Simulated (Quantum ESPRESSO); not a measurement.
Entries from a set of simulations; values are calculated unless marked as measured.

```json
{"subject": "NaCl (Fm-3m): zone-centre phonons", "lattice_ang": [[0.0, 2.7331, 2.7331], [2.7331, 0.0, 2.7331], [2.7331, 2.7331, 0.0]], "atoms": [["Na", 0.0, 0.0, 0.0], ["Cl", 0.5, 0.5, 0.5]], "method": "DFT LDA, scalar-relativistic, plane waves, PseudoDojo norm-conserving pseudopotentials", "program": "Quantum ESPRESSO 7.5", "settings_of_one_run": "cutoff 88 Ry, 6×6×6 k-mesh, fixed occupations, response threshold 1.00e-18, field response on, q point (0, 0, 0)", "notes": "The database entry behind the starting cell differs from later determinations by our own check (an axis about 0.4 % short against later determinations). Left out of this account: PBE with PseudoDojo NC, since it is gradient-corrected and no frozen-mode check or second program bears its response out; PBEsol with PseudoDojo NC, since it is gradient-corrected and no frozen-mode check or second program bears its response out. What is said of the levels holds for those shown. These are harmonic frequencies at zero temperature: anharmonic shifts and linewidths and thermal expansion are left out.", "results": {"space_group_after_relaxation": "Fm-3m", "volume_per_atom": "20.4 Å³", "gap_on_the_k_mesh": "5.07 eV", "highest_optical_zone_centre_mode_no_lo_to_term": "188.4 cm⁻¹", "highest_mode_moved_by_the_lo_to_term": "269.7 cm⁻¹", "mean_high_frequency_dielectric_constant": "2.68", "largest_born_charge_in_size_third_of_the_trace": "1.08 e", "mean_static_dielectric_constant": "5.49", "imaginary_optical_modes_at_the_zone_centre_no_q_mesh_in_this_session": "none"}}
```

Wall times in the study that this comes from, which may hold more runs than are used here (LDA, NaCl, 2 atoms, k-mesh 6×6×6), on shared hosts:

| program | run | cutoff | hardware | runs | wall time |
| --- | --- | --- | --- | --- | --- |
| Quantum ESPRESSO's pw.x | SCF | 88 Ry | 4 MPI ranks of AMD EPYC (Zen 3) | 2 | 6.6 to 9.8 s each |
| Quantum ESPRESSO's pw.x | cell relaxation | 106 Ry | 4 MPI ranks of AMD EPYC (Zen 3) | 1 | 50 s |
| Quantum ESPRESSO's ph.x | phonons by linear response | 88 Ry | 4 MPI ranks of AMD EPYC (Zen 3) | 1 | 2.1 min |
| Quantum ESPRESSO's dynmat.x | zone-centre modes, IR and Raman | 88 Ry | 1 thread of AMD EPYC (Zen 3) | 2 | 0.69 to 0.76 s each |

Each time is that of one step. Some steps read the files of earlier runs, which need not all be listed here.

[Host names and launcher messages were left out of these logs when they were recorded.]

[Logs are printed without paths, hosts, clocks, repeated set-up lines and the standing remarks that a program may print on its own settings, such as how far it seeks lower states.]

[Hosts, paths, dates, database ids (printed as entryN), source tags and the programs' standing remarks are cut or masked in the printed files.]
